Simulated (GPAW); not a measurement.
## Magnetic state of HRh from several starts

Does HRh prefer parallel or opposed moments, or none?

Calculated with GPAW 26.7.0; PBE; plane waves with GPAW's PAW setups, scalar-relativistic.

## 1. The structure

It takes space group Fm-3m (No. 225, cubic). The conventional cell has a = 4.025 Å, b = 4.025 Å, c = 4.025 Å, α = 90.00°, β = 90.00°, γ = 90.00°. H has 6 Rh at 2.01 Å nearest. Nearest to Rh lie 6 H at 2.01 Å. Farther neighbours are not listed.

Structure file:

```cif
data_structure
_symmetry_space_group_name_H-M 'Fm-3m'
_symmetry_Int_Tables_number 225
_cell_length_a 4.0250
_cell_length_b 4.0250
_cell_length_c 4.0250
_cell_angle_alpha 90.000
_cell_angle_beta 90.000
_cell_angle_gamma 90.000
_cell_volume 65.21
loop_
_atom_site_label
_atom_site_type_symbol
_atom_site_symmetry_multiplicity
_atom_site_Wyckoff_symbol
_atom_site_fract_x
_atom_site_fract_y
_atom_site_fract_z
_atom_site_occupancy
H1 H 4 b 0.50000 0.00000 0.00000 1
Rh1 Rh 4 a 0.00000 0.00000 0.00000 1
```

The cell comes from a database of computed structures and need not be the stable phase.

## 2. Start 1: ferro +

Parallel moments need no larger cell; this start tests for a ferromagnetic state only.

order1.py

```python
import json
import numpy as np
from ase import Atoms
from ase.parallel import paropen, parprint
from gpaw import GPAW

atoms = Atoms(['H', 'Rh'],
    cell=[[0.0, 2.01247888, 2.01247888],
         [2.01247888, 0.0, 2.01247888],
         [2.01247888, 2.01247888, 0.0]],
    scaled_positions=[[0.5, 0.5, 0.5],
         [0.0, 0.0, 0.0]],
    pbc=True,
    magmoms=[0.0, 1.0])
atoms.calc = GPAW(mode={'name': 'pw', 'ecut': 550},
    xc='PBE',
    kpts={'size': (12, 12, 12), 'gamma': True},
    occupations={'name': 'fermi-dirac', 'width': 0.05},
    convergence={'density': 1e-05, 'energy': 1e-05},
    maxiter=200,
    symmetry={'tolerance': 1e-4},
    txt='order1.txt')
e = atoms.get_potential_energy(force_consistent=True)
res = {'free_energy': e, 'energy_sigma0': atoms.get_potential_energy(), 'fermi_energy': atoms.calc.get_fermi_level()}
res['moments'] = atoms.get_magnetic_moments().tolist()
res['total'] = atoms.get_magnetic_moment()
parprint('site moments (muB):', np.round(res['moments'], 3))
parprint(f"total moment: {res['total']:.3f} muB")
parprint(f'free energy: {e:.6f} eV')
atoms.calc.write('order1.gpw')
n = atoms.calc.get_pseudo_density()
up, down = (atoms.calc.get_pseudo_density(spin=i) for i in (0, 1))
np.savez('grids.npz', density=n, spin=up - down)
with paropen('results.json', 'w') as f:
    json.dump(res, f)
```

Run with:

```console
$ OMP_NUM_THREADS=1 python3 order1.py > order1.log
```

Numbers of over 12 decimals in the logs are rounded to 6 here.

Log:

```text
site moments (muB): [ 0. -0.]
total moment: -0.000 muB
free energy: -10.548265 eV

--- order1.txt ---
Input parameters:
  mode=PW(ecut=550),
  convergence={'density': 1e-05, 'energy': 1e-05},
  kpts=MonkhorstPack(size=(12, 12, 12), gamma=True),
  maxiter=200,
  occupations=Occupations(name='fermi-dirac', width=0.05),
  symmetry=Symmetry(tolerance=0.0001),
  xc=XC(name='PBE')

Diagonalizing LCAO Hamiltonian
Converting LCAO to pw mode

              H

       Rh

Atoms  # Å, Bohr magnetons
|   | symbol |        x |        y |        z |    initial magnetic moments |
|---|--------|----------|----------|----------|-----------------------------|
| 0 |      H | 2.012479 | 2.012479 | 2.012479 | ( 0.0000,  0.0000,  0.0000) |
| 1 |     Rh | 0.000000 | 0.000000 | 0.000000 | ( 0.0000,  0.0000,  1.0000) |

Unit cell  # Å
| periodic |        x |        y |        z |  lengths |    angles |
|----------|----------|----------|----------|----------|-----------|
|      yes | 0.000000 | 2.012479 | 2.012479 | 2.846075 | 60.000000 |
|      yes | 2.012479 | 0.000000 | 2.012479 | 2.846075 | 60.000000 |
|      yes | 2.012479 | 2.012479 | 0.000000 | 2.846075 | 60.000000 |

Number of symmetries: 48

BZ-sampling:
  Number of BZ points: 1728
  Number of IBZ points: 72

  Monkhorst-Pack size: [12, 12, 12]
  Monkhorst-Pack shift: [0.041667, 0.041667, 0.041667]

K-points  # in reciprocal-cell coordinates
|     |                                coordinates |     weight |
|-----|--------------------------------------------|------------|
|   0 | ( -0.00000000,  -0.00000000,  -0.00000000) | 0.00057870 |
|   1 | (  0.08333333,   0.08333333,  -0.00000000) | 0.00347222 |
|   2 | (  0.08333333,   0.08333333,   0.08333333) | 0.00462963 |
|   3 | (  0.16666667,   0.08333333,   0.08333333) | 0.00694444 |
|   4 | (  0.16666667,   0.16666667,  -0.00000000) | 0.00347222 |
|   5 | (  0.16666667,   0.16666667,   0.08333333) | 0.01388889 |
|   6 | (  0.16666667,   0.16666667,   0.16666667) | 0.00462963 |
|   7 | (  0.25000000,   0.16666667,   0.08333333) | 0.01388889 |
|   8 | (  0.25000000,   0.16666667,   0.16666667) | 0.01388889 |
|   9 | (  0.25000000,   0.25000000,  -0.00000000) | 0.00347222 |
| ... |                                            |            |
|  71 | (  0.50000000,   0.50000000,   0.50000000) | 0.00231481 |

Plane wave coefficients: 531
Cutoff: 550.0 eV

Spin-components: 2 (collinear spins)
Bands:           13
Projectors:      9
Spin-degeneracy: 1
Datatype:        complex128

Parallelization:
  kpt:    1
  domain: 1
  band:   1

Density:
  Valence electrons: 16.0
  Components: 2
  Grid points: [16 16 16]
  Charge: 0.0  # |e|

Potential:
  Grid points: [16 16 16]

species:
  H:
    name:    Hydrogen
    Z:       1.0
    valence: 1
    core:    0
    charge:  0.0  # [|e|]
    compensation charges:
      type: gauss
      rc: 0.15  # [Å]
      lmax: 2
    cutoffs:
      filter: 0.85  # [Å]
      core: 0.53  # [Å]
    projectors
    | kind |    occ | energy [eV] | rcut [Å] |
    |------|--------|-------------|----------|
    |   1s |  1.000 |      -6.494 |    0.476 |
    |    s |        |      20.717 |    0.476 |
    |    p |        |       0.000 |    0.476 |

    Using partial waves for H as LCAO basis

  Rh:
    name:    Rhodium
    Z:       45.0
    valence: 15
    core:    30
    charge:  0.0  # [|e|]
    compensation charges:
      type: gauss
      rc: 0.38  # [Å]
      lmax: 2
    cutoffs:
      filter: 2.48  # [Å]
      core: 2.35  # [Å]
    projectors
    | kind |    occ | energy [eV] | rcut [Å] |
    |------|--------|-------------|----------|
    |   5s |  1.000 |      -4.297 |    1.270 |
    |   4p |  6.000 |     -50.429 |    1.381 |
    |   5p |  0.000 |      -0.852 |    1.381 |
    |   4d |  8.000 |      -5.942 |    1.244 |
    |    s |        |      22.915 |    1.270 |
    |    d |        |      21.270 |    1.244 |

    Using partial waves for Rh as LCAO basis

Reference energy: -130147.137162  # eV

eigensolver:
  PPCG
  Converge bands: occupied
  niter=2

density mixing:
  MSR1-Mixer
  Pratt-step length: 0.05
  Maximum mixing coefficient: 0.75
  Old densities: 10
  SVD Regularization: 0.005
  Good broyden scale: 1.0
  Trust region scale: 1.0
  Backstep threshold: 4.0
  History deletion threshold: 6.0
  Fourier metric: weight=20.0, sigma=0.015

occupation numbers:
  Fermi-Dirac:
    width: 0.0500  # eV

poisson solver:
  ecut: 4400.0  # eV

xc functional:
  name: PBE with 2 nearest neighbor stencil

convergence criteria:
- Maximum integral of absolute [dens]ity change: 1e-05 electrons / valence electron
- Maximum [total energy] change in last 3 cyles: 1e-05 eV / valence electron
- Maximum integral of absolute [eigenst]ate change: 4e-08 eV^2 / valence electron
maximum number of iterations: 200

SCF iterations
|iter     |      energy | eigst |  dens |  magmom |
|---------|-------------|-------|-------|---------|
|iter:   1|       0s |  -10.496818 | -0.17 |       |  +0.9941|
|iter:   2|       1s |  -10.494455 | -2.49 | -1.24 |  +0.9680|
|iter:   3|       2s |  -10.518749 | -2.22 | -1.28 |  +0.6450|
|iter:   4|       3s |  -10.534806 | -3.11 | -1.70 |  +0.4742|
|iter:   5|       5s |  -10.538538 | -3.81 | -2.07 |  +0.3742|
|iter:   6|       6s |  -10.538987 | -4.49 | -2.49 |  +0.2936|
|iter:   7|       7s |  -10.538985 | -4.91 | -2.74 |  +0.2312|
|iter:   8|       8s |  -10.538938c| -4.60 | -2.72 |  +0.1787|
|iter:   9|       9s |  -10.538916c| -4.37 | -2.78 |  +0.1348|
|iter:  10|      11s |  -10.538846c| -4.31 | -3.00 |  +0.0912|
|iter:  11|      12s |  -10.538798c| -4.90 | -3.54 |  +0.0617|
|iter:  12|      13s |  -10.538784c| -6.08 | -4.07 |  +0.0526|
|iter:  13|      14s |  -10.538775c| -6.44 | -4.37 |  +0.0456|
|iter:  14|      15s |  -10.538770c| -6.93 | -4.66 |  +0.0418|
|iter:  15|      17s |  -10.538763c| -6.44 | -4.72 |  +0.0352|
|iter:  16|      18s |  -10.538756c| -6.34 | -4.74 |  +0.0279|
|iter:  17|      19s |  -10.538751c| -6.35 | -4.73 |  +0.0205|
|iter:  18|      20s |  -10.538747c| -6.13 | -4.79 |  +0.0108|
|iter:  19|      22s |  -10.538745c| -6.14 | -4.90 |  +0.0010|
|iter:  20|      23s |  -10.538745c| -7.36 | -5.41c|  -0.0012|
|iter:  21|      24s |  -10.538745c| -7.66c| -5.70c|  -0.0004|

Converged in 21 steps
Energy contributions relative to reference atoms: (reference = -130147.137162)

Energy contributions:
  Kinetic:           4.950576
  Coulomb:          -6.776691
  Zero:             -0.126903
  External:          0.000000
  Xc:               -8.576208
  Entropy:          -0.019039
  Spinorbit:         0.000000
  ----------------------------
  Free energy:     -10.548265
  Extrapolated:    -10.538745

dipole moment: (-12.022386, -12.022386, -12.022386)  # |e|*Ang

Total magnetic moment: (0.000000, 0.000000, -0.000358)

Local magnetic moments
|        x |        y |         z |
|----------|----------|-----------|
| 0.000000 | 0.000000 |  0.000002 |  # H    0
| 0.000000 | 0.000000 | -0.000362 |  # Rh   1

Fermi level: 10.746
Eigenvalues  # (at kpt = [-0.000, -0.000, -0.000])
| band index |      eig [eV] | occ [0-1] |      eig [eV] | occ [0-1] |
|------------|---------------|-----------|---------------|-----------|
|          0 |       -35.503 |     1.000 |       -35.503 |     1.000 |
|          1 |       -35.503 |     1.000 |       -35.503 |     1.000 |
|          2 |       -35.503 |     1.000 |       -35.503 |     1.000 |
|          3 |        -0.094 |     1.000 |        -0.094 |     1.000 |
|          4 |         7.895 |     1.000 |         7.895 |     1.000 |
|          5 |         7.895 |     1.000 |         7.895 |     1.000 |
|          6 |         7.895 |     1.000 |         7.895 |     1.000 |
|          7 |         9.425 |     1.000 |         9.425 |     1.000 |
|          8 |         9.425 |     1.000 |         9.425 |     1.000 |
|          9 |        22.040 |     0.000 |        22.040 |     0.000 |
|         10 |        25.952 |     0.000 |        27.848 |     0.000 |
|         11 |        27.848 |     0.000 |        27.848 |     0.000 |
|         12 |        27.848 |     0.000 |        27.848 |     0.000 |

No gap
No difference between direct/indirect transitions
```

It took 29 s on 1 MPI rank of Intel Xeon Platinum 8559C (Emerald Rapids), shared host; peak memory 0.16 GiB.

Read from the output:

| Property | Result |
| --- | --- |
| final state | non-magnetic |

After 21 cycles the seed has died away: no moment is left.

## 3. Order 2, typed as antiferro q=(0,1/2,1/2) +-

Reversing part of the moments tests the sign of the couplings between them.

The cell is doubled to 4 atoms to hold this order. Its mesh is chosen so that both cells sample the same points.

order2.py is the script of step 2 with these lines changed:

```diff
@@ -6,13 +6,15 @@
 
-atoms = Atoms(['H', 'Rh'],
+atoms = Atoms(['H', 'H', 'Rh', 'Rh'],
     cell=[[0.0, 2.01247888, 2.01247888],
-         [2.01247888, 0.0, 2.01247888],
-         [2.01247888, 2.01247888, 0.0]],
-    scaled_positions=[[0.5, 0.5, 0.5],
-         [0.0, 0.0, 0.0]],
+         [4.02495776, 0.0, 4.02495776],
+         [4.02495776, 2.01247888, 2.01247888]],
+    scaled_positions=[[0.5, 0.0, 0.5],
+         [0.5, 0.5, 0.5],
+         [0.0, 0.0, 0.0],
+         [0.0, 0.5, 0.0]],
     pbc=True,
-    magmoms=[0.0, 1.0])
+    magmoms=[0.0, 0.0, 1.0, -1.0])
 atoms.calc = GPAW(mode={'name': 'pw', 'ecut': 550},
     xc='PBE',
-    kpts={'size': (12, 12, 12), 'gamma': True},
+    kpts={'size': (12, 6, 12), 'gamma': True},
     occupations={'name': 'fermi-dirac', 'width': 0.05},
@@ -21,3 +23,3 @@
     symmetry={'tolerance': 1e-4},
-    txt='order1.txt')
+    txt='order2.txt')
 e = atoms.get_potential_energy(force_consistent=True)
@@ -29,3 +31,3 @@
 parprint(f'free energy: {e:.6f} eV')
-atoms.calc.write('order1.gpw')
+atoms.calc.write('order2.gpw')
 n = atoms.calc.get_pseudo_density()
```

Run with:

```console
$ OMP_NUM_THREADS=1 python3 order2.py > order2.log
```

Log:

```text
UserWarning: The angles between your unit-cell vectors are 30.0, 54.7 and 60.0 degrees.  Results may be wrong!  Please Niggli-reduce your unit-cell so that the angles are closer to 90 degrees:

  from ase.build import niggli_reduce
  niggli_reduce(atoms)

UserWarning: Initial realspace grid (16,32,27) inconsistent with symmetries.
UserWarning: Using symmetrized grid: (32,32,32).

site moments (muB): [-0.  0. -0.  0.]
total moment: 0.000 muB
free energy: -21.096786 eV

--- order2.txt ---
Input parameters:
  mode=PW(ecut=550),
  convergence={'density': 1e-05, 'energy': 1e-05},
  kpts=MonkhorstPack(size=(12, 6, 12), gamma=True),
  maxiter=200,
  occupations=Occupations(name='fermi-dirac', width=0.05),
  symmetry=Symmetry(tolerance=0.0001),
  xc=XC(name='PBE')

Diagonalizing LCAO Hamiltonian
Converting LCAO to pw mode

                   H

              H

            Rh

       Rh

Atoms  # Å, Bohr magnetons
|   | symbol |        x |        y |        z |    initial magnetic moments |
|---|--------|----------|----------|----------|-----------------------------|
| 0 |      H | 2.012479 | 2.012479 | 2.012479 | ( 0.0000,  0.0000,  0.0000) |
| 1 |      H | 4.024958 | 2.012479 | 4.024958 | ( 0.0000,  0.0000,  0.0000) |
| 2 |     Rh | 0.000000 | 0.000000 | 0.000000 | ( 0.0000,  0.0000,  1.0000) |
| 3 |     Rh | 2.012479 | 0.000000 | 2.012479 | ( 0.0000,  0.0000, -1.0000) |

Unit cell  # Å
| periodic |        x |        y |        z |  lengths |    angles |
|----------|----------|----------|----------|----------|-----------|
|      yes | 0.000000 | 2.012479 | 2.012479 | 2.846075 | 30.000000 |
|      yes | 4.024958 | 0.000000 | 4.024958 | 5.692150 | 54.735610 |
|      yes | 4.024958 | 2.012479 | 2.012479 | 4.929546 | 60.000000 |

Number of symmetries: 4

BZ-sampling:
  Number of BZ points: 864
  Number of IBZ points: 242

  Monkhorst-Pack size: [12, 6, 12]
  Monkhorst-Pack shift: [0.041667, 0.083333, 0.041667]

Plane wave coefficients: 999
Cutoff: 550.0 eV

Spin-components: 2 (collinear spins)
Bands:           24
Projectors:      18
Spin-degeneracy: 1
Datatype:        complex128

Parallelization:
  kpt:    1
  domain: 1
  band:   1

Density:
  Valence electrons: 32.0
  Components: 2
  Grid points: [32 32 32]
  Charge: 0.0  # |e|

Potential:
  Grid points: [32 32 32]

[... setups left out ...]
Reference energy: -260294.274325  # eV

eigensolver:
  PPCG
  Converge bands: occupied
  niter=2

density mixing:
  MSR1-Mixer
  Pratt-step length: 0.05
  Maximum mixing coefficient: 0.75
  Old densities: 10
  SVD Regularization: 0.005
  Good broyden scale: 1.0
  Trust region scale: 1.0
  Backstep threshold: 4.0
  History deletion threshold: 6.0
  Fourier metric: weight=20.0, sigma=0.015

occupation numbers:
  Fermi-Dirac:
    width: 0.0500  # eV

poisson solver:
  ecut: 4400.0  # eV

xc functional:
  name: PBE with 2 nearest neighbor stencil

convergence criteria:
- Maximum integral of absolute [dens]ity change: 1e-05 electrons / valence electron
- Maximum [total energy] change in last 3 cyles: 1e-05 eV / valence electron
- Maximum integral of absolute [eigenst]ate change: 4e-08 eV^2 / valence electron
maximum number of iterations: 200

SCF iterations
|iter     |      energy | eigst |  dens |  magmom |
|---------|-------------|-------|-------|---------|
|iter:   1|       0s |  -21.086500 | -0.14 |       |  +0.0000|
|iter:   2|      25s |  -21.075320 | -2.30 | -1.32 |  +0.0000|
|iter:   3|      49s |  -21.053887 | -2.22 | -1.35 |  -0.0000|
|iter:   4|      73s |  -21.071134 | -3.09 | -1.76 |  +0.0000|
|iter:   5|      97s |  -21.077082 | -3.63 | -2.12 |  +0.0000|
|iter:   6|     122s |  -21.077547 | -4.80 | -2.65 |  -0.0000|
|iter:   7|     146s |  -21.077739 | -4.83 | -3.04 |  +0.0000|
|iter:   8|     170s |  -21.077764c| -6.22 | -3.66 |  -0.0000|
|iter:   9|     193s |  -21.077746c| -6.50 | -3.42 |  +0.0000|
|iter:  10|     217s |  -21.077747c| -7.14 | -4.12 |  +0.0000|
|iter:  11|     241s |  -21.077747c| -7.75c| -4.63 |  +0.0000|
|iter:  12|     252s |  -21.077747c| -8.54c| -5.25c|  +0.0000|

Converged in 12 steps
Energy contributions relative to reference atoms: (reference = -260294.274325)

Energy contributions:
  Kinetic:           9.910262
  Coulomb:         -13.561746
  Zero:             -0.254054
  External:          0.000000
  Xc:              -17.153170
  Entropy:          -0.038078
  Spinorbit:         0.000000
  ----------------------------
  Free energy:     -21.096786
  Extrapolated:    -21.077747

dipole moment: (-38.050691, -24.044737, -38.050691)  # |e|*Ang

Total magnetic moment: (0.000000, 0.000000, 0.000000)

Local magnetic moments
|        x |        y |         z |
|----------|----------|-----------|
| 0.000000 | 0.000000 | -0.000002 |  # H    0
| 0.000000 | 0.000000 |  0.000002 |  # H    1
| 0.000000 | 0.000000 | -0.000001 |  # Rh   2
| 0.000000 | 0.000000 |  0.000001 |  # Rh   3

Fermi level: 10.746
Eigenvalues  # (at kpt = [-0.000, 0.000, -0.000])
| band index |      eig [eV] | occ [0-1] |      eig [eV] | occ [0-1] |
|------------|---------------|-----------|---------------|-----------|
|          0 |       -35.902 |     1.000 |       -35.902 |     1.000 |
|        ... |               |           |               |           |
|          7 |         1.949 |     1.000 |         1.949 |     1.000 |
|          8 |         5.571 |     1.000 |         5.571 |     1.000 |
|          9 |         7.895 |     1.000 |         7.895 |     1.000 |
|         10 |         7.895 |     1.000 |         7.895 |     1.000 |
|         11 |         7.895 |     1.000 |         7.895 |     1.000 |
|         12 |         9.425 |     1.000 |         9.425 |     1.000 |
|         13 |         9.425 |     1.000 |         9.425 |     1.000 |
|         14 |        10.647 |     0.880 |        10.647 |     0.880 |
|         15 |        11.173 |     0.000 |        11.173 |     0.000 |
|         16 |        11.173 |     0.000 |        11.173 |     0.000 |
|         17 |        12.234 |     0.000 |        12.234 |     0.000 |
|         18 |        16.471 |     0.000 |        16.471 |     0.000 |
|         19 |        20.857 |     0.000 |        20.857 |     0.000 |
|         20 |        20.857 |     0.000 |        20.857 |     0.000 |
|         21 |        22.040 |     0.000 |        22.040 |     0.000 |
|         22 |        24.271 |     0.000 |        24.271 |     0.000 |
|         23 |        27.848 |     0.000 |        27.848 |     0.000 |

No gap
No difference between direct/indirect transitions
```

The job ended after 5.2 min (1 MPI rank; peak memory 0.46 GiB).

The program warns that the cell vectors are strongly skewed. A reduced cell would be the safer input.

The spin moment in the augmentation sphere vanishes on all atoms.

This step gave:

```yaml
final_state: non-magnetic
```

It ends in the same state without moments as the first start; the 0.13 meV between them is numerical noise.

## 4. Run 3 (no spin polarisation)

This run holds no moments, which gives a state to set the others against.

nospin.py

```python
import json
import numpy as np
from ase import Atoms
from ase.parallel import paropen, parprint
from gpaw import GPAW

atoms = Atoms(['H', 'Rh'],
    cell=[[0.0, 2.01247888, 2.01247888],
         [2.01247888, 0.0, 2.01247888],
         [2.01247888, 2.01247888, 0.0]],
    scaled_positions=[[0.5, 0.5, 0.5],
         [0.0, 0.0, 0.0]],
    pbc=True)
atoms.calc = GPAW(mode={'name': 'pw', 'ecut': 550},
    xc='PBE',
    kpts={'size': (12, 12, 12), 'gamma': True},
    occupations={'name': 'fermi-dirac', 'width': 0.05},
    convergence={'density': 1e-05, 'energy': 1e-05},
    maxiter=200,
    symmetry={'tolerance': 1e-4},
    txt='nospin.txt')
e = atoms.get_potential_energy(force_consistent=True)
res = {'free_energy': e, 'energy_sigma0': atoms.get_potential_energy(), 'fermi_energy': atoms.calc.get_fermi_level()}
parprint(f'free energy: {e:.6f} eV')
atoms.calc.write('nospin.gpw')
with paropen('results.json', 'w') as f:
    json.dump(res, f)
```

Run with:

```console
$ OMP_NUM_THREADS=1 python3 nospin.py > nospin.log
```

Log:

```text
free energy: -10.548265 eV

--- nospin.txt ---
Input parameters:
  mode=PW(ecut=550),
  convergence={'density': 1e-05, 'energy': 1e-05},
  kpts=MonkhorstPack(size=(12, 12, 12), gamma=True),
  maxiter=200,
  occupations=Occupations(name='fermi-dirac', width=0.05),
  symmetry=Symmetry(tolerance=0.0001),
  xc=XC(name='PBE')

Diagonalizing LCAO Hamiltonian
Converting LCAO to pw mode

              H

       Rh

[...]
|------------|---------------|-----------|
|          0 |       -35.503 |     2.000 |
|          1 |       -35.503 |     2.000 |
|          2 |       -35.503 |     2.000 |
|          3 |        -0.094 |     2.000 |
|          4 |         7.895 |     2.000 |
[...]
|          9 |        22.040 |     0.000 |
|         10 |        27.848 |     0.000 |
|         11 |        27.848 |     0.000 |
|         12 |        27.848 |     0.000 |

No gap
No difference between direct/indirect transitions


[key lines of the parts left out:]
Free energy:     -10.548265
Converged in 9 steps
dipole moment: (-12.022386, -12.022386, -12.022386)  # |e|*Ang
Fermi level: 10.746
```

Elapsed: 8.1 s, on 1 MPI rank; peak memory 0.15 GiB.

This step gave:

| Item | Value |
| --- | --- |
| final state | non-magnetic (no spin polarisation) |

It ends in the same state without moments as the first start; the 3.8e-7 meV between them is numerical noise.

(Continued in part 2 of 2.)

[Logs and program files are shortened in this print: banners, set-up blocks, solver, clock and traceback lines can be left out without a mark of their own.]

[Logs are printed without paths, hosts, clocks, repeated set-up lines and the standing remarks that a program may print on its own settings, such as how far it seeks lower states.]

[Hosts, paths, dates, database ids (printed as entryN), source tags and the programs' standing remarks are cut or masked in the printed files.]

[Where a cell is said to come from a database of computed structures, the database is the Materials Project.]
